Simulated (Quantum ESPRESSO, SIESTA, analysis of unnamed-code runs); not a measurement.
**Se_As in AlAs (F-43m): levels and formation energies (SIESTA)**

Question: at which Fermi levels does Se_As in AlAs (F-43m) change its charge? Model: a cell of 54 host atoms with 1 As taken out and 1 Se put in.

Main program and level: SIESTA 5.4.2; SIESTA numerical-orbital DFT, PBEsol, DZP basis, PseudoDojo 0.4.1 potentials converted to PSML; charged supercells in a uniform background, point-charge correction with alignment at far sites.

## (1) The structure

The cell holds 54 atoms: 27 Al, 26 As and 1 Se. Cell: a = 12.091 Å, b = 12.091 Å, c = 12.091 Å, α = 59.9°, β = 59.9°, γ = 59.9°. It derives from AlAs (space group F-43m). Nearest the centre at fractional (0.417, 0.417, 0.417): Se28 at 0.00 Å, Al29 at 2.47 Å, Al45 at 2.47 Å, Al33 at 2.47 Å, Al27 at 2.47 Å, As16 at 4.03 Å, As24 at 4.03 Å, As12 at 4.03 Å.

Coordinates:

```xyz
54
Lattice="0.0079 8.5500 8.5500 8.5500 0.0079 8.5500 8.5500 8.5500 0.0079" Properties=species:S:1:pos:R:3 pbc="T T T"
Al    0.0004    0.0004    0.0004
As    1.4252    1.4252    1.4252
Al    2.8504    2.8504    0.0030
As    4.2752    4.2752    1.4278
Al    5.7004    5.7004    0.0056
As    7.1252    7.1252    1.4305
Al    2.8504    0.0030    2.8504
As    4.2752    1.4278    4.2752
Al    5.7004    2.8530    2.8530
As    7.1252    4.2778    4.2778
Al    8.5503    5.7030    2.8556
As    9.9752    7.1278    4.2805
Al    5.7004    0.0056    5.7004
As    7.1252    1.4305    7.1252
Al    8.5503    2.8556    5.7030
As    9.9752    4.2805    7.1278
Al   11.4003    5.7056    5.7056
As   12.8252    7.1304    7.1304
Al    0.0030    2.8504    2.8504
As    1.4278    4.2752    4.2752
Al    2.8530    5.7004    2.8530
As    4.2778    7.1252    4.2778
Al    5.7030    8.5503    2.8556
As    7.1278    9.9752    4.2805
Al    2.8530    2.8530    5.7004
As    4.2778    4.2778    7.1252
Al    5.7030    5.7030    5.7030
Se    7.1278    7.1278    7.1278
Al    8.5530    8.5530    5.7056
As    9.9778    9.9778    7.1304
Al    5.7030    2.8556    8.5503
As    7.1278    4.2805    9.9752
Al    8.5530    5.7056    8.5530
As    9.9778    7.1304    9.9778
Al   11.4029    8.5556    8.5556
As   12.8278    9.9804    9.9804
Al    0.0056    5.7004    5.7004
As    1.4305    7.1252    7.1252
Al    2.8556    8.5503    5.7030
As    4.2805    9.9752    7.1278
Al    5.7056   11.4003    5.7056
As    7.1304   12.8252    7.1304
Al    2.8556    5.7030    8.5503
As    4.2805    7.1278    9.9752
Al    5.7056    8.5530    8.5530
As    7.1304    9.9778    9.9778
Al    8.5556   11.4029    8.5556
As    9.9804   12.8278    9.9804
Al    5.7056    5.7056   11.4003
As    7.1304    7.1304   12.8252
Al    8.5556    8.5556   11.4029
As    9.9804    9.9804   12.8278
Al   11.4056   11.4056   11.4056
As   12.8304   12.8304   12.8304
```

Known beforehand: the electronic dielectric constant, 10.53, and the static one, 12.59, from a response run on this crystal (DFPT, PBEsol, Quantum ESPRESSO) at that run's own cell.

The cell's shortest repeat is 12.1 Å.

The primitive cell was relaxed at this level beforehand, to 46.23 Å³.

The defect-free supercell was relaxed beforehand, from displaced atoms: they ended at most 0.01 Å from the sites they started about, so the symmetric structure holds.

## (2) Band edges

Levels are counted from the valence top, which comes from the unit cell, dense mesh; the energy of the host comes from the defect-free supercell at the defects' own k-points, so that the host's part of the sampling error cancels.

Input file host.fdf:

```
SystemName                      AlAs
SystemLabel                     host
NumberOfSpecies                 2
NumberOfAtoms                   2
%block ChemicalSpeciesLabel
  1   13 Al
  2   33 As
%endblock ChemicalSpeciesLabel
LatticeConstant                 1.0 Ang
%block LatticeVectors
     0.002620000     2.849984000     2.849984000
     2.849984000     0.002620000     2.849984000
     2.849984000     2.849984000     0.002620000
%endblock LatticeVectors
AtomicCoordinatesFormat         Fractional
%block AtomicCoordinatesAndAtomicSpecies
     0.000068741     0.000068741     0.000068741  1
     0.249926875     0.249926875     0.249926875  2
%endblock AtomicCoordinatesAndAtomicSpecies
%block kgrid.MonkhorstPack
   10   0   0  0.00
    0  10   0  0.00
    0   0  10  0.00
%endblock kgrid.MonkhorstPack
XC.Functional                   GGA
XC.Authors                      PBEsol
PAO.BasisSize                   DZP
PAO.EnergyShift                 0.005 Ry
Mesh.Cutoff                     300 Ry
OccupationFunction              FD
ElectronicTemperature           0.01 eV
MaxSCFIterations                150
SCF.MustConverge                true
SCF.Mixer.Method                Pulay
SCF.Mixer.Weight                0.2
SCF.Mixer.History               10
SCF.DM.Tolerance                1.0e-4
SCF.H.Tolerance                 1.0e-3 eV
WriteForces                     true
Charge.Mulliken                 end
```

Command:

```bash
OMP_NUM_THREADS=1 siesta host.fdf > host.out
```

Log:

```text
Version         : 5.4.2

                           ***********************
                           *  WELCOME TO SIESTA  *
                           ***********************

[...]
reinit: Reading from file host.fdf

reinit: -----------------------------------------------------------------------
reinit: System Name: AlAs
reinit: -----------------------------------------------------------------------
reinit: System Label: host
reinit: -----------------------------------------------------------------------

initatom: Reading input for the pseudopotentials and atomic orbitals ----------
Species number:   1 Atomic number:   13 Label: Al
Species number:   2 Atomic number:   33 Label: As

[... pseudopotential checks and orbital generation ...]

prinput: Basis input

PAO.BasisType split

%block ChemicalSpeciesLabel
    1   13 Al                      # Species index, atomic number, species label
    2   33 As                      # Species index, atomic number, species label
%endblock ChemicalSpeciesLabel

%block PAO.Basis                 # Define Basis set
# WARNING: This information might be incomplete!
[...]
(Free)E + p*V (eV/cell)    -2945.8793
Target enthalpy (eV/cell)    -2945.8670
[...]
siesta: Final energy (eV):
siesta:  Band Struct. =    -477.781106
siesta:       Kinetic =    2094.732736
siesta:       Hartree =    1025.460157
siesta:         Exch. =    -629.533925
siesta:         Corr. =     -39.760155
siesta:   Exch.-corr. =    -669.294080
siesta:  Ion-electron =   -4159.135716
siesta:       Ion-ion =   -1237.630123
siesta:         Total =   -2945.867026
siesta:         Fermi =      -4.866409
[...]
siesta: Stress tensor (static) (eV/Ang**3):
siesta:     0.000267   -0.000277   -0.000277
siesta:    -0.000277    0.000267   -0.000277
siesta:    -0.000277   -0.000277    0.000267
[...]
siesta: Cell volume =         46.233628 Ang**3
[...]
siesta: Pressure (static):
siesta:                Solid            Molecule  Units
siesta:          -0.00000290         -0.00000292  Ry/Bohr**3
siesta:          -0.00026654         -0.00026794  eV/Ang**3
siesta:          -0.42704974         -0.42929517  kBar
[...]
mulliken: Qtot =       18.000

Mulliken Atomic Populations:
Atom #   charge [q] valence [e]  Species
     1    -0.460703    3.460703  Al
     2     0.460703   14.539297  As
 Total     0.000000

Job completed
```

Elapsed: 19 s, on 1 MPI rank of Arm Neoverse V1, shared host; peak memory 0.2 GiB.

The gap at this level is 1.52 eV.

Test of the sampling: at one point at (¼, ¼, ¼) the host's energy lies 98 meV an atom above its value on the primitive cell's dense mesh, too far, so all defect runs take a 2×2×2 mesh.

## (3) Relaxing each charge state

Each state starts from the atoms near the defect displaced at random, so that no symmetry of the ideal site is imposed. An odd electron count needs spin polarisation, and the total moment is held fixed to keep the state apart from its neighbours in spin. Charge 0 is shown in full.

Input file defect.fdf:

```
SystemName                      Al27As26Se
SystemLabel                     defect
NumberOfSpecies                 3
NumberOfAtoms                   54
%block ChemicalSpeciesLabel
  1   13 Al
  2   33 As
  3   34 Se
%endblock ChemicalSpeciesLabel
LatticeConstant                 1.0 Ang
%block LatticeVectors
     0.007860000     8.549952000     8.549952000
     8.549952000     0.007860000     8.549952000
     8.549952000     8.549952000     0.007860000
%endblock LatticeVectors
AtomicCoordinatesFormat         Fractional
%block AtomicCoordinatesAndAtomicSpecies
     0.000022914     0.000022914     0.000022914  1
     0.083308958     0.083308958     0.083308958  2
     0.000022914     0.000022914     0.333356247  1
     0.083308958     0.083308958     0.416642292  2
     0.000022914     0.000022914     0.666689580  1
     0.083308958     0.083308958     0.749975625  2
     0.000022914     0.333356247     0.000022914  1
     0.083308958     0.416642292     0.083308958  2
     0.000022914     0.333356247     0.333356247  1
     0.079620111     0.416907624     0.421066981  2
     0.000022914     0.333356247     0.666689580  1
     0.082895965     0.414617139     0.747525243  2
     0.000022914     0.666689580     0.000022914  1
     0.083308958     0.749975625     0.083308958  2
     0.000022914     0.666689580     0.333356247  1
     0.084681491     0.748634563     0.420533118  2
     0.000022914     0.666689580     0.666689580  1
     0.083308958     0.749975625     0.749975625  2
     0.333356247     0.000022914     0.000022914  1
     0.416642292     0.083308958     0.083308958  2
     0.333356247     0.000022914     0.333356247  1
     0.419618013     0.078539491     0.418263837  2
     0.333356247     0.000022914     0.666689580  1
     0.419201136     0.085990369     0.745512688  2
     0.333356247     0.333356247     0.000022914  1
     0.414681729     0.413049722     0.085075552  2
     0.330205928     0.331010061     0.334750791  1
     0.419886837     0.417325737     0.411889867  3
     0.329347015     0.337608551     0.666762938  1
     0.420085116     0.418989043     0.747311113  2
     0.333356247     0.666689580     0.000022914  1
     0.412058373     0.753283839     0.083085612  2
     0.331033909     0.671515152     0.330997982  1
     0.414015145     0.747832353     0.416650066  2
     0.333356247     0.666689580     0.666689580  1
     0.416642292     0.749975625     0.749975625  2
     0.666689580     0.000022914     0.000022914  1
     0.749975625     0.083308958     0.083308958  2
     0.666689580     0.000022914     0.333356247  1
     0.751908841     0.087080110     0.413824740  2
     0.666689580     0.000022914     0.666689580  1
     0.749975625     0.083308958     0.749975625  2
     0.666689580     0.333356247     0.000022914  1
     0.746847989     0.415060341     0.083339265  2
     0.666561788     0.338170311     0.331195184  1
     0.748897834     0.416567913     0.421242504  2
     0.666689580     0.333356247     0.666689580  1
     0.749975625     0.416642292     0.749975625  2
     0.666689580     0.666689580     0.000022914  1
     0.749975625     0.749975625     0.083308958  2
     0.666689580     0.666689580     0.333356247  1
     0.749975625     0.749975625     0.416642292  2
     0.666689580     0.666689580     0.666689580  1
     0.749975625     0.749975625     0.749975625  2
%endblock AtomicCoordinatesAndAtomicSpecies
%block kgrid.MonkhorstPack
    2   0   0  0.50
    0   2   0  0.50
    0   0   2  0.50
%endblock kgrid.MonkhorstPack
XC.Functional                   GGA
XC.Authors                      PBEsol
PAO.BasisSize                   DZP
PAO.EnergyShift                 0.005 Ry
Mesh.Cutoff                     300 Ry
Spin                            polarized
%block DM.InitSpin
    27   0.200
    28   0.200
    29   0.200
    33   0.200
    45   0.200
%endblock DM.InitSpin
Spin.Fix                        true
Spin.Total                      1.0
OccupationFunction              FD
ElectronicTemperature           0.01 eV
MaxSCFIterations                150
SCF.MustConverge                true
SCF.Mixer.Method                Pulay
SCF.Mixer.Weight                0.1
SCF.Mixer.History               10
SCF.DM.Tolerance                3.0e-4
SCF.H.Tolerance                 3.0e-3 eV
WriteForces                     true
Charge.Mulliken                 end
SaveRho                         true
SaveElectrostaticPotential      true
Charge.Hirshfeld                end
Charge.Voronoi                  end
MD.TypeOfRun                    Broyden
MD.Steps                        90
MD.MaxForceTol                  0.04 eV/Ang
MD.MaxDispl                     0.15 Ang
WriteCoorStep                   true
AtomCoorFormatOut               Fractional
```

Command:

```bash
OMP_NUM_THREADS=1 siesta defect.fdf > defect.out
```

Log:

```text
Version         : 5.4.2

                           ***********************
                           *  WELCOME TO SIESTA  *
                           ***********************

[...]
reinit: Reading from file defect.fdf

reinit: -----------------------------------------------------------------------
reinit: System Name: Al27As26Se
reinit: -----------------------------------------------------------------------
reinit: System Label: defect
reinit: -----------------------------------------------------------------------

[...]
initatom: Reading input for the pseudopotentials and atomic orbitals ----------
Species number:   1 Atomic number:   13 Label: Al
Species number:   2 Atomic number:   33 Label: As
Species number:   3 Atomic number:   34 Label: Se

[... pseudopotential checks and orbital generation ...]

prinput: Basis input

PAO.BasisType split

%block ChemicalSpeciesLabel
    1   13 Al                      # Species index, atomic number, species label
    2   33 As                      # Species index, atomic number, species label
    3   34 Se                      # Species index, atomic number, species label
%endblock ChemicalSpeciesLabel

%block PAO.Basis                 # Define Basis set
# WARNING: This information might be incomplete!
Al                    2                    # Species label, number of l-shells
 n=3   0   2                         # n, l, Nzeta
   6.641      4.635
   1.000      1.000
 n=3   1   2 P   1                   # n, l, Nzeta, Polarization, NzetaPol
   8.738      6.223
   1.000      1.000
As                    4                    # Species label, number of l-shells
 n=4   0   2                         # n, l, Nzeta
   5.233      3.543
   1.000      1.000
 n=4   1   2                         # n, l, Nzeta
[...]
n=3   2   1                         # n, l, Nzeta
   2.743
   1.000
 n=4   2   1                         # n, l, Nzeta
   6.885
   1.000
Se                    4                    # Species label, number of l-shells
 n=4   0   2                         # n, l, Nzeta
[...]
n=4   1   2                         # n, l, Nzeta
[...]
n=3   2   1                         # n, l, Nzeta
   2.532
   1.000
 n=4   2   1                         # n, l, Nzeta
   6.317
   1.000
%endblock PAO.Basis

prinput: ----------------------------------------------------------------------

coor:   Atomic-coordinates input format  =     Fractional

[...]
siesta: System type = bulk

initatomlists: Number of atoms, orbitals, and projectors:     54   837   972

[... echo of the settings ...]

siesta: k-grid: Number of k-points = 4
siesta: k-points from Monkhorst-Pack grid
siesta: k-cutoff (effective) =    12.080 Ang
siesta: k-point supercell and displacements
siesta: k-grid:     2     0     0      0.500
siesta: k-grid:     0     2     0      0.500
siesta: k-grid:     0     0     2      0.500

diag: Algorithm                                     = D&C
diag: Absolute tolerance                            =  0.100E-15
diag: Orthogonalization factor                      =  0.100E-05

superc: Internal auxiliary supercell:     3 x     3 x     3  =      27
superc: Number of atoms, orbitals, and projectors:   1458  22599  26244

                     ====================================
                        Begin Broyden opt. move =      0
                     ====================================

[...]
superc: Internal auxiliary supercell:     3 x     3 x     3  =      27
superc: Number of atoms, orbitals, and projectors:   1458  22599  26244

outcell: Unit cell vectors (Ang):
        0.007860    8.549952    8.549952
        8.549952    0.007860    8.549952
        8.549952    8.549952    0.007860

outcell: Cell vector modules (Ang)   :   12.091461   12.091461   12.091461
outcell: Cell angles (23,13,12) (deg):     59.9392     59.9392     59.9392
outcell: Cell volume (Ang**3)        :   1248.3080
[...]
Initializing Density Matrix...

[...]
DM filled with atomic data (user-defined):

[...]
iscf     Eharris(eV)        E_KS(eV)     FreeEng(eV)     dDmax     Ef_up Ef_dn(eV) dHmax(eV)
[...]
scf:    2   -79950.509961   -79950.622404   -79950.622418  0.011036 -3.435972 -5.246400  0.844852
[...]
scf:    3   -79950.684582   -79950.673571   -79950.673575  0.008508 -3.449859 -5.238308  0.010951
[...]
scf:    4   -79950.673622   -79950.673602   -79950.673606  0.000178 -3.449673 -5.238316  0.002389
     spin moment: {S} , |S| = {        0.0        0.0    1.00000 }     1.00000

SCF Convergence by DM+H criterion
[...]
SCF cycle converged after 4 iterations

[...]
siesta: E_KS(eV) =           -79950.6736

siesta: Atomic forces (eV/Ang):
     1   -0.000273   -0.003087    0.001410
     2   -0.001337    0.000061   -0.003952
     3    0.000091   -0.001190    0.007032
     4   -0.001906   -0.001717   -0.003141
     5    0.001216    0.000383   -0.000121
     6    0.008601   -0.005309    0.003258
[...]
52    0.004333    0.003179   -0.006168
    53   -0.003002    0.003341   -0.008222
    54   -0.007602   -0.003255    0.004392
   Tot   -0.015618    0.013608    0.003889
   Max    0.036366
   Res    0.010247    sqrt( Sum f_i^2 / 3N )
   Max    0.036366    constrained

Stress tensor Voigt[x,y,z,yz,xz,xy] (kbar):        0.53        0.52        0.51        1.29        1.29        1.35
[...]
outcoor: Relaxed atomic coordinates (fractional):
    0.00000797   -0.00022942    0.00009735   1       1  Al
    0.08327084    0.08344599    0.08296052   2       2  As
    0.00068067    0.00071805    0.33265403   1       3  Al
    0.08336271    0.08329921    0.41702558   2       4  As
   -0.00001243   -0.00030477    0.66687204   1       5  Al
    0.08339653    0.08256139    0.75037079   2       6  As
   -0.00023058    0.33303257    0.00046436   1       7  Al
    0.08277778    0.41701383    0.08311152   2       8  As
    0.00059633    0.33277265    0.33260814   1       9  Al
    0.08127751    0.41756624    0.41807700   2      10  As
   -0.00103040    0.33179588    0.66808145   1      11  Al
    0.08199167    0.41716531    0.74974530   2      12  As
[...]
0.41627007    0.41745473    0.41510990   3      28  Se
[...]
0.66634636    0.66766924   -0.00028695   1      49  Al
    0.74987022    0.74986912    0.08336384   2      50  As
    0.66678396    0.66783936    0.33269513   1      51  Al
    0.74998637    0.75036202    0.41678450   2      52  As
    0.66656136    0.66692800    0.66656680   1      53  Al
    0.74942073    0.75051054    0.74994834   2      54  As

[...]
siesta: Final energy (eV):
siesta:  Band Struct. =  -13050.777943
siesta:       Kinetic =   56620.903152
siesta:       Hartree =   27792.556858
[...]
siesta:         Exch. =  -17008.101079
siesta:         Corr. =   -1074.863085
[...]
siesta:   Exch.-corr. =  -18082.964164
siesta:  Ion-electron = -112695.258027
siesta:       Ion-ion =  -33585.911421
[...]
siesta:         Total =  -79950.673602
siesta:      Fermi_up =      -3.449673
siesta:      Fermi_dn =      -5.238316

siesta: Stress tensor (static) (eV/Ang**3):
siesta:     0.000331    0.000840    0.000806
siesta:     0.000840    0.000322    0.000806
siesta:     0.000806    0.000806    0.000318

siesta: Cell volume =       1248.307959 Ang**3

siesta: Pressure (static):
siesta:                Solid            Molecule  Units
siesta:          -0.00000353         -0.00000432  Ry/Bohr**3
siesta:          -0.00032379         -0.00039663  eV/Ang**3
siesta:          -0.51877320         -0.63546353  kBar

[...]
mulliken: Qtot =      244.000

[...]
mulliken: Qtot =      243.000

Mulliken Atomic Populations:
Atom #   charge [q] valence [e]      Sz [e]  Species
     1    -0.468435    3.468435    0.021926  Al
     2     0.470254   14.529746    0.004249  As
     3    -0.443511    3.443511    0.035314  Al
     4     0.470934   14.529066    0.005265  As
     5    -0.467792    3.467792    0.021282  Al
     6     0.467771   14.532229    0.003918  As
     7    -0.444004    3.444004    0.035473  Al
     8     0.470708   14.529292    0.005248  As
     9    -0.443231    3.443231    0.029772  Al
    10     0.467103   14.532897    0.008408  As
    11    -0.462442    3.462442    0.024904  Al
    12     0.467693   14.532307    0.010610  As
[...]
28     0.392794   15.607206    0.005079  Se
[...]
49    -0.462508    3.462508    0.024420  Al
    50     0.467251   14.532749    0.004046  As
    51    -0.463361    3.463361    0.023570  Al
    52     0.458584   14.541416    0.004214  As
    53    -0.467129    3.467129    0.020975  Al
    54     0.458701   14.541299    0.003693  As
 Total     0.000000                1.000000

[...]
Job completed
```

Wall time 53 min (1 MPI rank); peak memory 1.5 GiB.

The steps and moves of this run count from the displaced start.

(Part 1 of 2 ends here.)

[Logs are printed without paths, hosts, clocks, repeated set-up lines and the standing remarks that a program may print on its own settings, such as how far it seeks lower states.]

[Hosts, paths, dates, database ids (printed as entryN), source tags and the programs' standing remarks are cut or masked in the printed files.]

[For some hosts the program warned that the k-mesh of the response run may be too coarse for force constants and the static dielectric constant; such warnings are not shown here.]

[Charge tables in the logs are Mulliken or Hirshfeld populations, whose sizes and signs can differ; where basis functions stand at a vacancy, SIESTA counts their charge against the missing atom's valence.]

[In relaxation paths of CP2K, step 0 can be the structure after the first move, since the trajectory file begins there, and the last row can be the final structure solved once more.]

[This study's Quantum ESPRESSO runs used version 7.5.]
